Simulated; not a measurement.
# From PBEsol to G0W0: Te2Mo (layers cut from the bulk crystal)

How far does one-shot GW move the PBEsol gap of Te2Mo (layers cut from the bulk crystal)?

Program: an electronic-structure code. Level of theory: PBEsol, then G0W0 on it, plane waves, PAW. Results are calculated unless marked as measured.

Report form: the programs' logs are mostly left out.

### Step 1. The structure

The cell holds 6 atoms: 4 Te and 2 Mo. Cell: a = 3.518 Å, b = 3.518 Å, c = 48.400 Å, α = 90.0°, β = 90.0°, γ = 120.0°. It derives from Te2Mo. Regions: layer 1, 3 atoms (2 Te and 1 Mo); layer 2, 3 atoms (2 Te and 1 Mo). Vacuum lies along c.

The start is a generated structure, not a measured one. At the settings of the band run the largest force is still 0.12 eV/Å. Spin-orbit coupling is left out unless a step names it. The default PAW set here is soft_2. Its files were made with PBE. The Coulomb interaction is cut off across the vacuum.

### Step 2. Relaxing the structure

A relaxation at this level of theory: leftover forces would pass straight into the levels.

This step: DFT, PBEsol-D3(BJ), plane waves, PAW.

Contents of input.yaml:

```yaml
crystal:
  lattice:
    - [3.5182, 0.0, 0.0]
    - [-1.7591, 3.0468505756, 0.0]
    - [0.0, 0.0, 48.4]
  atoms:
    - { symbol: Te, position: [0.33333333, 0.66666667, 0.3905786247] }
    - { symbol: Mo, position: [0.66666667, 0.33333333, 0.4278223112] }
    - { symbol: Te, position: [0.33333333, 0.66666667, 0.4650659977] }
    - { symbol: Te, position: [0.66666667, 0.33333333, 0.5349340023] }
    - { symbol: Mo, position: [0.33333333, 0.66666667, 0.5721776888] }
    - { symbol: Te, position: [0.66666667, 0.33333333, 0.6094213753] }
  periodic: [true, true, false]
kpoints:
  mp_grid: { grid: [9, 9, 1] }
hamiltonian:
  xc: pbesol
  dispersion: d3bj
scf:
  occupations: { method: fermi_dirac, width: 0.02 }
relax:
  f_tol: 0.01
  max_steps: 100
  cell: {}
```

On the command line:

```console
$ dft run input.yaml --threads 32 --pin off --max-ram 129024MiB --backend cuda --events-out ev --progress --plain --runs-dir out --devices 1 --max-vram 157GiB  # rebuilt from the run's record
```

Run time: 3.5 s. Hardware: 1 × NVIDIA GB200 with 32 threads of Arm Neoverse V2, shared host; peak memory 1.3 GiB; 21 s of CPU time.

Step by step:

```tsv
step	energy less that of the first step (eV)	largest force component (eV/Å)	volume (Å³)
1	0.0000	0.2492	518.82
2	-0.1053	0.2175	483.25
3	-0.1187	0.2007	500.67
4	-0.1341	0.0390	495.91
5	-0.1344	0.0568	495.32
6	-0.1349	0.0013	495.70
7*	-0.1336	0.0012	495.70
```

Relaxation steps marked * repeat the geometry before them on a plane-wave basis chosen anew for their cell, so energy and pressure can jump there.

The run keeps the 12 symmetry operations that it works with, so distortions that break them were not tested.

```tsv
cell as run	before	after	change
a (Å)	3.518	3.439	-2.3 %
b (Å)	3.518	3.439	-2.3 %
```

The atoms that moved most (Å, along periodic axes as changes of fractional coordinates times the final cell, across vacuum about the mean position):

```tsv
atom	dx	dy	dz	length
Te3	0.000	0.000	0.173	0.173
Te4	0.000	0.000	-0.173	0.173
Mo2	0.000	0.000	0.158	0.158
Mo5	0.000	0.000	-0.158	0.158
Te6	0.000	0.000	-0.146	0.146
Te1	0.000	0.000	0.146	0.146
```

Final coordinates:

```xyz
6
Lattice="3.4389 0.0000 0.0000 -1.7195 2.9782 0.0000 0.0000 0.0000 48.4000" Properties=species:S:1:pos:R:3
Te    0.0000    1.9855   19.0499
Mo    1.7195    0.9927   20.8643
Te    0.0000    1.9855   22.6823
Te    1.7195    0.9927   25.7177
Mo    0.0000    1.9855   27.5357
Te    1.7195    0.9927   29.3501
```

### Step 3. Bands along the symmetry lines

Levels along a band path, at the cheap level, show where the edges lie and whether the meshes to come will hold them.

This step: DFT, PBEsol, plane waves, PAW.

The cell differs from the one that the last finished run ended in (c 48.400 → 43.800 Å).

Contents of input.yaml:

```yaml
crystal:
  lattice:
    - [3.4389077306, 0.0, 0.0]
    - [-1.7194538653, 2.978181456, 0.0]
    - [0.0, 0.0, 43.8]
  atoms:
    - { symbol: Te, position: [0.3333333333, 0.6666666667, 0.3824180727] }
    - { symbol: Mo, position: [0.6666666667, 0.3333333333, 0.4238418147] }
    - { symbol: Te, position: [0.3333333333, 0.6666666667, 0.4653490213] }
    - { symbol: Te, position: [0.6666666667, 0.3333333333, 0.5346509787] }
    - { symbol: Mo, position: [0.3333333333, 0.6666666667, 0.5761581853] }
    - { symbol: Te, position: [0.6666666667, 0.3333333333, 0.6175819273] }
  periodic: [true, true, false]
kpoints:
  mp_grid: { grid: [6, 6, 1] }
  band_path:
    path:
      - [0, 0, 0]
      - [0.5, 0, 0]
      - [0.3333333333333, 0.3333333333333, 0]
      - [0, 0, 0]
    npoints: 6
hamiltonian:
  xc: pbesol
scf:
  occupations: { method: fermi_dirac, width: 0.02 }
  n_extra_bands: 6
output:
  eigenvalues: true
  forces: true
  stress: true
```

Wall time 1.7 s (1 × NVIDIA GB200 with 32 threads); peak memory 1.2 GiB; 4.5 s of CPU time.

Numbers from this step:

```yaml
filled_bands: 46
gap: 0.7385 eV
valence_top_at: Γ
conduction_bottom_at: k = (0.222, 0.222, 0.000)
least_direct_gap: 1.260 eV
cell_height: 43.8 Å
thickness_between_outer_atoms: 10.30 Å
ionisation_potential_top_face: 4.585 eV
electron_affinity_top_face: 3.846 eV
```

The gap is indirect, with the least direct gap 0.52 eV higher.

The electronic bands at the labelled points (eV, zero at the top of the highest nominally filled band):

```tsv
point	band 43	band 44	band 45	band 46	band 47	band 48	band 49	band 50
Γ	-1.08	-1.05	-1.05	0.00	2.98	2.98	3.16	3.16
halfway	-1.27	-1.21	-1.14	-1.08	1.17	1.46	1.89	2.00
M	-1.18	-1.16	-0.56	-0.27	1.33	1.38	1.48	1.76
halfway	-2.21	-1.93	-0.62	-0.39	1.24	1.35	1.67	1.92
K	-2.12	-2.12	-0.46	-0.23	1.03	1.03	1.06	1.79
halfway	-1.21	-1.16	-0.90	-0.75	0.75	1.23	1.59	1.70
Γ	-1.08	-1.05	-1.05	0.00	2.98	2.98	3.16	3.16
```

### Step 4. The quasiparticle correction

Now the one-shot GW correction: screening in the RPA, then the self-energy of the levels asked for.

This step: G0W0 on PBEsol, plane waves, PAW.

input.yaml, the sections that differ from step 3:

```yaml
kpoints:
  mp_grid: { grid: [9, 9, 1] }
scf:
  occupations: { method: fixed }
  convergence: { dr2_threshold: 1.0e-10 }
gw:
  n_empty_bands: 1018
  ecut_chi: 100.0
  qp_bands: [v2, c2]
  qp_kpoints: band_edges
  screening: { model: contour_deformation }
# crystal, hamiltonian: as in step 3
# output: removed
```

Run time: 56 s. Hardware: 1 × NVIDIA GB200 with 32 threads; peak memory 5.6 GiB; 3.4 min of CPU time.

Numbers from this step:

```yaml
bands_summed: 1064
plane_waves_in_the_screening_matrix: 1013
q_points_in_the_mesh: 81
g0w0_gap_on_the_mesh: 1.197 eV
k_of_the_valence_top: 0, 0, 0
k_of_the_conduction_bottom: 0.2222, 0.2222, 0
starting_gap_on_the_mesh: 0.7370 eV
z_at_the_valence_top: 0.7322
z_at_the_conduction_bottom: 0.7233
least_direct_g0w0_gap_on_the_computed_points: 1.681 eV
```

The gap on the mesh goes from 0.74 eV to 1.20 eV, a correction of +0.46 eV. Between the two edge states, bare exchange in place of the xc potential would open the gap by 4.19 eV, and correlation takes back 3.73 eV.

Limits: finite bands, cutoff and mesh; coarse mesh for a sheet; no spin-orbit coupling. v1 is the top filled band, c1 the lowest empty one. The levels before and after the correction (eV, zero at the valence-band top of each column):

```tsv
	conduction bottom	valence top
Kohn-Sham	0.74	0.00
G0W0	1.20	0.00
```

```tsv
	level	occupation	energy (eV)
Kohn-Sham	Γ v2	2	-1.047
Kohn-Sham	Γ v1	2	0.000
Kohn-Sham	Γ c1-c2	0	2.981
Kohn-Sham	(0.222 0.222 0) v2	2	-0.769
Kohn-Sham	(0.222 0.222 0) v1	2	-0.607
Kohn-Sham	(0.222 0.222 0) c1	0	0.737
Kohn-Sham	(0.222 0.222 0) c2	0	1.321
G0W0	Γ v2	2	-0.903
G0W0	Γ v1	2	0.000
G0W0	Γ c1-c2	0	3.331
G0W0	(0.222 0.222 0) v2	2	-0.696
G0W0	(0.222 0.222 0) v1	2	-0.541
G0W0	(0.222 0.222 0) c1	0	1.197
G0W0	(0.222 0.222 0) c2	0	1.781
```

The parts of the quasiparticle energy at the two band edges (eV; QP = start + Σx + Σc − Vxc):

```tsv
run	edge	start	Σx	Σc	Vxc	Z	QP
G0W0	valence top	-4.58	-18.05	0.28	-17.72	0.73	-4.63
G0W0	conduction bottom	-3.85	-13.78	-3.45	-17.64	0.72	-3.43
```

### Step 5. Spin-orbit coupling

The many-body steps leave out spin-orbit coupling, so its effect is taken from a two-component run, with twice the bands.

This step: DFT, PBEsol with spin-orbit coupling, plane waves, PAW.

input.yaml, the sections that differ from step 4:

```yaml
kpoints:
  mp_grid: { grid: [6, 6, 1] }
  band_path:
    path:
      - [0.0, 0.0, 0.0]
      - [0.5, 0.0, 0.0]
      - [0.3333333333, 0.3333333333, 0.0]
      - [0.2222222222, 0.2222222222, 0.0]
    npoints: 1
scf:
  occupations: { method: fermi_dirac, width: 0.02 }
  n_extra_bands: 12
magnetization:
  noncollinear: true
  spin_orbit: true
output:
  eigenvalues: true
  forces: true
  stress: true
# crystal, hamiltonian: as in step 4
# gw: removed
```

The job ended after 2 s (1 × NVIDIA GB200 with 32 threads; peak memory 1.4 GiB; 7.8 s of CPU time).

This step gave:

```
gap                             : 0.7431 eV
valence top at                  : Γ
conduction bottom at            : k = (0.222, 0.222, 0.000)
least direct gap                : 1.190 eV
cell height                     : 43.8 Å
thickness between outer atoms   : 10.30 Å
ionisation potential (top face) : 4.571 eV
electron affinity (top face)    : 3.827 eV
```

The gap is that of PBEsol.

With spin-orbit coupling the PBEsol gap goes from 0.738 eV to 0.743 eV, a change of +0.005 eV, read at the same corners and edge points and on the mesh. Added to the G0W0 gap, 1.197 eV, it gives 1.201 eV.

### Step 6. Results

- PBEsol gap: 0.74 eV, indirect
- G0W0 gap on the mesh: 1.20 eV, from k = Γ to k = (0.222, 0.222, 0.000)
- with the spin-orbit change: 1.20 eV
- GW settings: 9×9×1 mesh, 1018 empty bands, screening to 100 eV
- known limits: not at the basis limit; coarse mesh for a sheet

What this shows: G0W0 changes the gap by +0.46 eV, from 0.74 eV to 1.20 eV on the mesh: the valence edge shifts by −0.04 eV and the conduction edge by +0.41 eV on the run's own scale; in a sheet such absolute shifts are far from their band limit. Z is 0.73 and 0.72 at the edges, as usual for well-defined quasiparticles. The GW step took 56 s, about 33 times the 1.7 s of the PBEsol step. The run is at finite bands, cutoff and mesh; with a second rung (461 bands and 55 eV gave 1.12 eV, 1064 bands and 100 eV 1.20 eV), a line in one over the bands estimates the limit at 1.26 eV on this mesh. The mesh in the plane is coarse for a sheet; gap and any exciton binding can still move on denser ones.

[Paths, hosts, dates, memory and timing lines, banners, echoed tables and standing remarks are left out of the program output.]

[Logs are printed without paths, hosts, clocks, repeated set-up lines and the standing remarks that a program may print on its own settings, such as how far it seeks lower states.]

[Runs of the session that timed out or met a known fault of the program may be left out.]

[Cells called generated may have been cut or substituted from an entry of the Crystallography Open Database or the Materials Project.]

[Hosts, paths, dates, database ids (printed as entryN), source tags and the programs' standing remarks are cut or masked in the printed files.]
